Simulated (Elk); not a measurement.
# Optical spectrum of PbO2 (Plattnerite), level by level

Aim: to see which settings the spectrum of PbO2 (Plattnerite) depends on, and what each costs.

Calculated with Elk 11.2.3 (patched build); DFT, LDA, all-electron APW+lo, Dirac cores, scalar-relativistic bands, independent-particle optical response without local fields.

## 1. The structure

The structure is tetragonal, space group P4_2/mnm (No. 136). Conventional cell: a = 4.958 Å, b = 4.958 Å, c = 3.388 Å, α = 90.00°, β = 90.00°, γ = 90.00°. Nearest to Pb lie 6 O at 2.15 to 2.17 Å. Nearest to O lie 3 Pb at 2.15 to 2.17 Å. Farther neighbours and most contacts between anions are not listed.

As a file:

```cif
data_structure
_symmetry_space_group_name_H-M 'P4_2/mnm'
_symmetry_Int_Tables_number 136
_cell_length_a 4.9577
_cell_length_b 4.9577
_cell_length_c 3.3879
_cell_angle_alpha 90.000
_cell_angle_beta 90.000
_cell_angle_gamma 90.000
_cell_volume 83.27
loop_
_atom_site_label
_atom_site_type_symbol
_atom_site_symmetry_multiplicity
_atom_site_Wyckoff_symbol
_atom_site_fract_x
_atom_site_fract_y
_atom_site_fract_z
_atom_site_occupancy
Pb1 Pb 2 a 0.50000 0.50000 0.50000 1
O1 O 4 f 0.80720 0.19280 0.50000 1
```

## 2. Ground state

First the ground state: is it a metal or has it a gap?

This step: DFT, LDA, all-electron APW+lo, Dirac cores, scalar-relativistic bands, ground state (Elk 11.2.3 (patched build)).

Contents of elk.in:

```
tasks
  0
  120

xctype
  3

nempty
  8

lorbcnd
  .true.

rgkmax
  7.0

swidth
  0.0018375

maxscl
  100

epsengy
  1e-05

sppath
  './'

avec
  9.368695208057 0.000000000000 0.000000000000
  0.000000000000 9.368695208057 0.000000000000
  0.000000000000 0.000000000000 6.402203137620

atoms
  2
  'Pb.in'
  2
  0.500000000000 0.500000000000 0.500000000000   0.000 0.000 0.000
  0.000000000000 0.000000000000 0.000000000000   0.000 0.000 0.000
  'O.in'
  4
  0.807200000000 0.192800000000 0.500000000000   0.000 0.000 0.000
  0.692800000000 0.692800000000 0.000000000000   0.000 0.000 0.000
  0.192800000000 0.807200000000 0.500000000000   0.000 0.000 0.000
  0.307200000000 0.307200000000 0.000000000000   0.000 0.000 0.000

ngridk
  5 5 7
```

Run with:

```bash
OMP_NUM_THREADS=4 elk
```

Numbers of over 12 decimals in the logs are rounded to 6 here.

The log of the run:

```text
┌─────────────────────────┐
│ Elk code version 11.2.3 │
└─────────────────────────┘

All units are atomic (Hartree, Bohr, etc.)

┌─────────────────────────────────────────────────┐
│ Ground-state run starting from atomic densities │
└─────────────────────────────────────────────────┘

Lattice vectors :
   9.368695208       0.000000000       0.000000000
   0.000000000       9.368695208       0.000000000
   0.000000000       0.000000000       6.402203138

Reciprocal lattice vectors :
  0.6706574574       0.000000000       0.000000000
[...]
muffin-tins (core leakage)
  species : 1 (Pb)
[...]
species : 2 (O)
[...]
atom 3                    :    7.006741556     ( -0.4192856331E-05)
   atom 4                    :    7.006741556     ( -0.4192856331E-05)
 total in muffin-tins        :    187.0769876
 total calculated charge     :    195.9841892
 total charge                :    196.0000000
 error                       :   0.1581078295E-01

┌──────────────────────────────┐
│ Self-consistent loop stopped │
└──────────────────────────────┘

Warning : core states of species 1 leak from the muffin-tin :   0.6375425217E-02

Wrote STATE.OUT
[key lines of the parts left out:]
total energy                :     -42133.929379480
```

Run time: 59 s. Hardware: 4 threads of Arm Neoverse N1, shared host; peak memory 0.23 GiB; 3.7 min of CPU time.

Numbers from this step:

- total energy: -42134 Ha
- Fermi energy: 4.351 eV
- DOS at the Fermi level: 0.1843 states/eV/cell

There are states at the Fermi level within the smearing, so the occupations stay smeared and the carriers get a Drude term.

## 3. Independent particles

With the density converged, the vertical transitions are summed over the zone.

This step: DFT, LDA, all-electron APW+lo, Dirac cores, scalar-relativistic bands, independent-particle optical response without local fields (Elk 11.2.3 (patched build)).

elk.in: that of step 2 with these lines changed.

```diff
@@ -1,4 +1,10 @@
 tasks
-  0
-  120
+  121
+
+optcomp
+  1 1
+  3 3
+
+intraband
+  .true.
 
@@ -17,9 +23,7 @@
 swidth
-  0.0018375
+  0.0055124
 
-maxscl
-  100
-
-epsengy
-  1e-05
+wplot
+  400 100 0
+  0.0 0.58799
```

Run with:

```bash
OMP_NUM_THREADS=4 elk
```

The log of the run:

```text
┌─────────────────────────────────┐
│ Elk code version 11.2.3 started │
└─────────────────────────────────┘

┌────────────────────┐
│ Current task : 121 │
└────────────────────┘
Info(checkmt): changed muffin-tin radius of species 1 (Pb) from   2.8000 to   2.4471
Info(checkmt): changed muffin-tin radius of species 2 (O) from   1.8000 to   1.5731

Info(findsymcrys): atomic basis shift (lattice) :
  0.5000000000      0.5000000000      0.5000000000
See GEOMETRY.OUT for new atomic positions

Info(dielectric):
 dielectric tensor written to EPSILON_ij.OUT
 optical conductivity written to SIGMA_ij.OUT
 plasma frequency written to PLASMA_ij.OUT
 for components
  i = 1, j = 1
  i = 3, j = 3

┌──────────────────┐
│ Elk code stopped │
└──────────────────┘
```

Elapsed: 3.2 s, on 4 threads; peak memory 0.04 GiB; 12 s of CPU time.

This step gave:

```
Drude plasma energy, first axis : 1.506 eV
```

The Im ε has structure finer than the step of the table below, so its rows give means over 0.5 eV, whole bins alone (the curve runs from 0.32 to 16.0 eV). Peaks (eV: height): E ∥ x 0.88: 5.01, 1.56: 4.82, 4.28: 6.27, 5.60: 3.33, 6.72: 3.51, 7.68: 4.25, 8.44: 3.75; E ∥ z 0.92: 3.31, 2.32: 5.73, 3.72: 5.94, 5.20: 5.79, 5.64: 4.97, 7.04: 8.67, 7.88: 7.35.

Sum at mesh points, not converged in k. Im ε against photon energy; means over each step:

```csv
photon energy (eV),E ∥ x,E ∥ z
1.0,4.13,2.42
1.5,3.61,2.37
2.0,2.65,3.87
2.5,2.44,4.38
3.0,3.06,3.12
3.5,3.93,4.42
4.0,5.90,4.91
4.5,5.72,4.71
5.0,3.78,4.86
5.5,2.87,4.58
6.0,2.81,4.48
6.5,2.87,5.31
7.0,3.13,8.29
7.5,3.79,6.50
8.0,3.42,6.17
8.5,3.30,4.18
9.0,2.65,3.10
9.5,2.18,1.88
10.0,2.12,1.52
10.5,2.32,1.91
11.0,1.96,2.17
11.5,1.79,2.36
12.0,2.35,2.82
12.5,2.72,2.22
13.0,2.96,1.56
13.5,2.73,1.87
14.0,2.31,1.79
14.5,2.11,1.51
15.0,2.10,1.86
15.5,1.71,1.66
```

## 4. Ground state with PBE

The potential changes, so the ground state is converged anew from the last density.

This step: DFT, PBE, all-electron APW+lo, Dirac cores, scalar-relativistic bands, ground state (Elk 11.2.3 (patched build)).

elk.in: that of step 3 with these lines changed.

```diff
@@ -1,13 +1,7 @@
 tasks
-  121
-
-optcomp
-  1 1
-  3 3
-
-intraband
-  .true.
+  1
+  120
 
 xctype
-  3
+  20
 
@@ -23,7 +17,9 @@
 swidth
-  0.0055124
+  0.0018375
 
-wplot
-  400 100 0
-  0.0 0.58799
+maxscl
+  100
+
+epsengy
+  1e-05
```

Run with:

```bash
OMP_NUM_THREADS=4 elk
```

The log of the run:

```text
 0.6381207224E-02)
   atom 2                    :    79.52448654     (  0.6381207224E-02)
  species : 2 (O)
   atom 1                    :    7.007446545     ( -0.1028109224E-06)
   atom 2                    :    7.007446545     ( -0.1028109224E-06)
[...]
total in muffin-tins        :    187.0787593
 total calculated charge     :    195.9841604
 total charge                :    196.0000000
 error                       :   0.1583957176E-01

[...]
muffin-tins (core leakage)
  species : 1 (Pb)
[...]
species : 2 (O)
[...]
atom 3                    :    7.041056602     ( -0.1154319813E-06)
   atom 4                    :    7.041056602     ( -0.1154319813E-06)
 total in muffin-tins        :    187.1672525
 total calculated charge     :    195.9842703
 total charge                :    196.0000000
 error                       :   0.1572970006E-01

┌──────────────────────────────┐
│ Self-consistent loop stopped │
└──────────────────────────────┘

Warning : core states of species 1 leak from the muffin-tin :   0.6299584299E-02

Wrote STATE.OUT
[key lines of the parts left out:]
total energy                :     -42158.214565687
```

Elapsed: 62 s, on 4 threads; peak memory 0.24 GiB.

Numbers from this step:

* total energy: -42158 Ha
* Fermi energy: 4.667 eV
* DOS at the Fermi level: 0.1764 states/eV/cell

## 5. Functional PBE

The cell stays as it is, so only the potential changes with the functional.

This step: DFT, PBE, all-electron APW+lo, Dirac cores, scalar-relativistic bands, independent-particle optical response without local fields (Elk 11.2.3 (patched build)).

elk.in: that of step 4 with these lines changed.

```diff
@@ -1,4 +1,10 @@
 tasks
-  1
-  120
+  121
+
+optcomp
+  1 1
+  3 3
+
+intraband
+  .true.
 
@@ -17,9 +23,7 @@
 swidth
-  0.0018375
+  0.0055124
 
-maxscl
-  100
-
-epsengy
-  1e-05
+wplot
+  400 100 0
+  0.0 0.58799
```

Run with:

```bash
OMP_NUM_THREADS=4 elk
```

The log of the run:

```text
┌─────────────────────────────────┐
│ Elk code version 11.2.3 started │
└─────────────────────────────────┘

Info(readinput): the functional depends on the density's gradient
 muffin-tin radial points multiplied by    2.00000
 (not where nrmtscf is given)

┌────────────────────┐
│ Current task : 121 │
└────────────────────┘
Info(checkmt): changed muffin-tin radius of species 1 (Pb) from   2.8000 to   2.4471
Info(checkmt): changed muffin-tin radius of species 2 (O) from   1.8000 to   1.5731

Info(findsymcrys): atomic basis shift (lattice) :
  0.5000000000      0.5000000000      0.5000000000
See GEOMETRY.OUT for new atomic positions

Info(dielectric):
 dielectric tensor written to EPSILON_ij.OUT
 optical conductivity written to SIGMA_ij.OUT
 plasma frequency written to PLASMA_ij.OUT
 for components
  i = 1, j = 1
  i = 3, j = 3

┌──────────────────┐
│ Elk code stopped │
└──────────────────┘
```

Run time: 3.4 s. Hardware: 4 threads; peak memory 0.04 GiB.

Read-outs, printed or worked out from the files:

- Drude plasma energy, first axis: 1.423 eV

The Im ε, E ∥ x has structure finer than the step of the table below, so its rows give means over 0.5 eV, whole bins alone (the curve runs from 0.32 to 16.0 eV). Peaks (eV: height): base run 0.88: 5.01, 1.56: 4.82, 4.28: 6.27, 5.60: 3.33, 6.72: 3.51, 7.68: 4.25, 8.44: 3.75; functional PBE 0.96: 4.61, 1.64: 4.67, 3.04: 3.22, 4.36: 6.34, 5.68: 3.29, 7.92: 3.86, 8.68: 3.49.

The runs together, line E ∥ x. The Im ε, E ∥ x by photon energy; means over each step:

```csv
photon energy (eV),base run,functional PBE
1.0,4.13,3.85
1.5,3.61,3.37
2.0,2.65,2.65
2.5,2.44,2.19
3.0,3.06,3.02
3.5,3.93,3.35
4.0,5.90,5.53
4.5,5.72,5.85
5.0,3.78,4.05
5.5,2.87,2.85
6.0,2.81,2.78
6.5,2.87,2.56
7.0,3.13,3.03
7.5,3.79,3.09
8.0,3.42,3.43
8.5,3.30,3.09
9.0,2.65,2.72
9.5,2.18,2.28
10.0,2.12,1.95
10.5,2.32,2.23
11.0,1.96,2.10
11.5,1.79,1.67
12.0,2.35,1.93
12.5,2.72,2.19
13.0,2.96,2.83
13.5,2.73,2.79
14.0,2.31,2.62
14.5,2.11,2.03
15.0,2.10,2.17
15.5,1.71,1.89
```

The Drude plasma energy along the first axis goes from 1.51 to 1.42 eV, at about the same cost with the bands' step included (this step alone took 3.4 s, against 3.2 s).

## 6. Ground state with TB-mBJ

This step: DFT, mBJ, all-electron APW+lo, Dirac cores, scalar-relativistic bands, ground state (Elk 11.2.3 (patched build)).

elk.in: that of step 5 with these lines changed.

```diff
@@ -1,13 +1,10 @@
 tasks
-  121
-
-optcomp
-  1 1
-  3 3
-
-intraband
-  .true.
+  1
+  120
 
 xctype
-  20
+  100 208 12
+
+metagga
+  .true.
 
@@ -23,7 +20,9 @@
 swidth
-  0.0055124
+  0.0018375
 
-wplot
-  400 100 0
-  0.0 0.58799
+maxscl
+  100
+
+epsengy
+  1e-05
```

Run with:

```bash
OMP_NUM_THREADS=4 elk
```

The log of the run:

```text
     :    7.042611231     (  0.1236570526E-06)
   atom 2                    :    7.042611231     (  0.1236570526E-06)
   atom 3                    :    7.042611231     (  0.1236570526E-06)
   atom 4                    :    7.042611231     (  0.1236570526E-06)
 total in muffin-tins        :    187.1709331
 total calculated charge     :    195.9842754
 total charge                :    196.0000000
 error                       :   0.1572456467E-01

Tran-Blaha '09 constant c :    1.361737843

[...]
species : 1 (Pb)
[...]
species : 2 (O)
[...]
atom 3                    :    7.197108388     (  0.9975489346E-07)
   atom 4                    :    7.197108388     (  0.9975489346E-07)
 total in muffin-tins        :    187.5340223
 total calculated charge     :    195.9848710
 total charge                :    196.0000000
 error                       :   0.1512898753E-01

Tran-Blaha '09 constant c :    1.414918245

┌──────────────────────────────┐
│ Self-consistent loop stopped │
└──────────────────────────────┘

Warning : core states of species 1 leak from the muffin-tin :   0.5731042050E-02

Wrote STATE.OUT
[key lines of the parts left out:]
total energy                :     -41341.787112006
```

The job ended after 5.1 min (4 threads; peak memory 0.58 GiB).

Read-outs, printed or worked out from the files:

- Fermi energy: 5.595 eV
- DOS at the Fermi level: 0.1905 states/eV/cell

## 7. Functional TB-mBJ

The TB-mBJ potential is a meta-GGA potential fitted to gaps; it has no energy functional, so it serves for bands and spectra only.

This step: DFT, mBJ, all-electron APW+lo, Dirac cores, scalar-relativistic bands, independent-particle optical response without local fields (Elk 11.2.3 (patched build)).

elk.in: that of step 6 with these lines changed.

```diff
@@ -1,4 +1,10 @@
 tasks
-  1
-  120
+  121
+
+optcomp
+  1 1
+  3 3
+
+intraband
+  .true.
 
@@ -20,9 +26,7 @@
 swidth
-  0.0018375
+  0.0055124
 
-maxscl
-  100
-
-epsengy
-  1e-05
+wplot
+  400 100 0
+  0.0 0.58799
```

Run with:

```bash
OMP_NUM_THREADS=4 elk
```

The log of the run:

```text
┌─────────────────────────────────┐
│ Elk code version 11.2.3 started │
└─────────────────────────────────┘

Info(readinput): parameters set by metagga option
 lmaxi : 2
 gmaxvr :    16.00000000
 nrmtscf :    3.000000000
 msmgmt : 4
 epspot :    1000000.000
 epsengy :   0.1000000000E-05
 rminall :   0.1000000000E-04

┌────────────────────┐
│ Current task : 121 │
└────────────────────┘
Info(checkmt): changed muffin-tin radius of species 1 (Pb) from   2.8000 to   2.4471
Info(checkmt): changed muffin-tin radius of species 2 (O) from   1.8000 to   1.5731

Info(findsymcrys): atomic basis shift (lattice) :
  0.5000000000      0.5000000000      0.5000000000
See GEOMETRY.OUT for new atomic positions

Info(dielectric):
 dielectric tensor written to EPSILON_ij.OUT
 optical conductivity written to SIGMA_ij.OUT
 plasma frequency written to PLASMA_ij.OUT
 for components
  i = 1, j = 1
  i = 3, j = 3

┌──────────────────┐
│ Elk code stopped │
└──────────────────┘
```

It took 3.8 s on 4 threads; peak memory 0.07 GiB.

This step gave:

| Property | Result |
| --- | --- |
| Drude plasma energy, first axis | 1.272 eV |

TB-mBJ gaps from this build of Elk lie 0.1 to 0.25 eV off published all-electron values in test cases.

The Im ε, E ∥ x has structure finer than the step of the table below, so its rows give means over 0.5 eV, whole bins alone (the curve runs from 0.32 to 16.0 eV). Peaks (eV: height): base run 0.88: 5.01, 1.56: 4.82, 4.28: 6.27, 5.60: 3.33, 6.72: 3.51, 7.68: 4.25, 8.44: 3.75; functional TB-mBJ 1.68: 2.70, 2.40: 2.78, 3.80: 3.04, 5.12: 5.77, 6.44: 3.30, 9.44: 3.07, 15.60: 2.55.

The runs together, line E ∥ x. Im ε, E ∥ x against photon energy; means over each step:

| photon energy (eV) | base run | functional TB-mBJ |
| --- | --- | --- |
| 1.0 | 4.13 | 1.05 |
| 1.5 | 3.61 | 1.48 |
| 2.0 | 2.65 | 1.71 |
| 2.5 | 2.44 | 2.16 |
| 3.0 | 3.06 | 1.59 |
| 3.5 | 3.93 | 1.78 |
| 4.0 | 5.90 | 2.65 |
| 4.5 | 5.72 | 2.93 |
| 5.0 | 3.78 | 5.09 |
| 5.5 | 2.87 | 4.20 |
| 6.0 | 2.81 | 2.90 |
| 6.5 | 2.87 | 2.80 |
| 7.0 | 3.13 | 1.78 |
| 7.5 | 3.79 | 2.23 |
| 8.0 | 3.42 | 1.95 |
| 8.5 | 3.30 | 1.43 |
| 9.0 | 2.65 | 1.57 |
| 9.5 | 2.18 | 2.54 |
| 10.0 | 2.12 | 1.93 |
| 10.5 | 2.32 | 2.10 |
| 11.0 | 1.96 | 1.85 |
| 11.5 | 1.79 | 1.65 |
| 12.0 | 2.35 | 1.70 |
| 12.5 | 2.72 | 1.81 |
| 13.0 | 2.96 | 1.49 |
| 13.5 | 2.73 | 1.55 |
| 14.0 | 2.31 | 1.42 |
| 14.5 | 2.11 | 1.49 |
| 15.0 | 2.10 | 2.12 |
| 15.5 | 1.71 | 2.50 |

The Drude plasma energy along the first axis goes from 1.51 to 1.27 eV, at 5.0 times the base run's time with the bands' step included (this step alone took 3.8 s, against 3.2 s).

## 8. Runs side by side

Times include the step that made the bands; memory is that of the last step alone.

Times are for 4 threads of Arm Neoverse N1, shared host. The runs compared:

```csv
no.,run,"Drude plasma energy, first axis (eV)",time,memory (GiB)
1,independent particles,1.506,62 s,0.04
2,functional PBE,1.423,65 s,0.04
3,functional TB-mBJ,1.272,5.2 min,0.07
```

## 9. What came out

- Drude plasma energy, first axis: 1.51 eV

In words: The Drude plasma energy along the first axis moves most in “functional TB-mBJ” (-16 %) and “functional PBE” (-5 %). Along x the bare Drude plasma energy is 1.5 eV; Re ε first rises through zero at 0.49 eV, far lower, because interband transitions screen the carriers. Im ε is 4.2 there, so the loss peak at that energy is weak. Across the runs of step 8 the Drude plasma energy, first axis runs from 1.27 eV (functional TB-mBJ) to 1.51 eV (independent particles), while the wall time spans a factor of 5.0. The carriers' damping of 0.15 eV is typed, not computed; at 0.8 eV the carriers give 15 % of Im ε along the first axis; the rest comes from the sum over bands, which at low energy also holds close bands and the noise of the mesh. Spin-orbit coupling is left out although heavy atoms are present. In the base run the sum runs over mesh points 0.26 Å⁻¹ apart with no interpolation, so peaks are partly noise of the mesh, and the Drude plasma energy, a sum over the Fermi surface, isn't converged.

[Machine, clock and banner lines and Python warnings are left out of the logs.]

[Logs are printed without paths, hosts, clocks, repeated set-up lines and the standing remarks that a program may print on its own settings, such as how far it seeks lower states.]

[Hosts, paths, dates, database ids (printed as entryN), source tags and the programs' standing remarks are cut or masked in the printed files.]
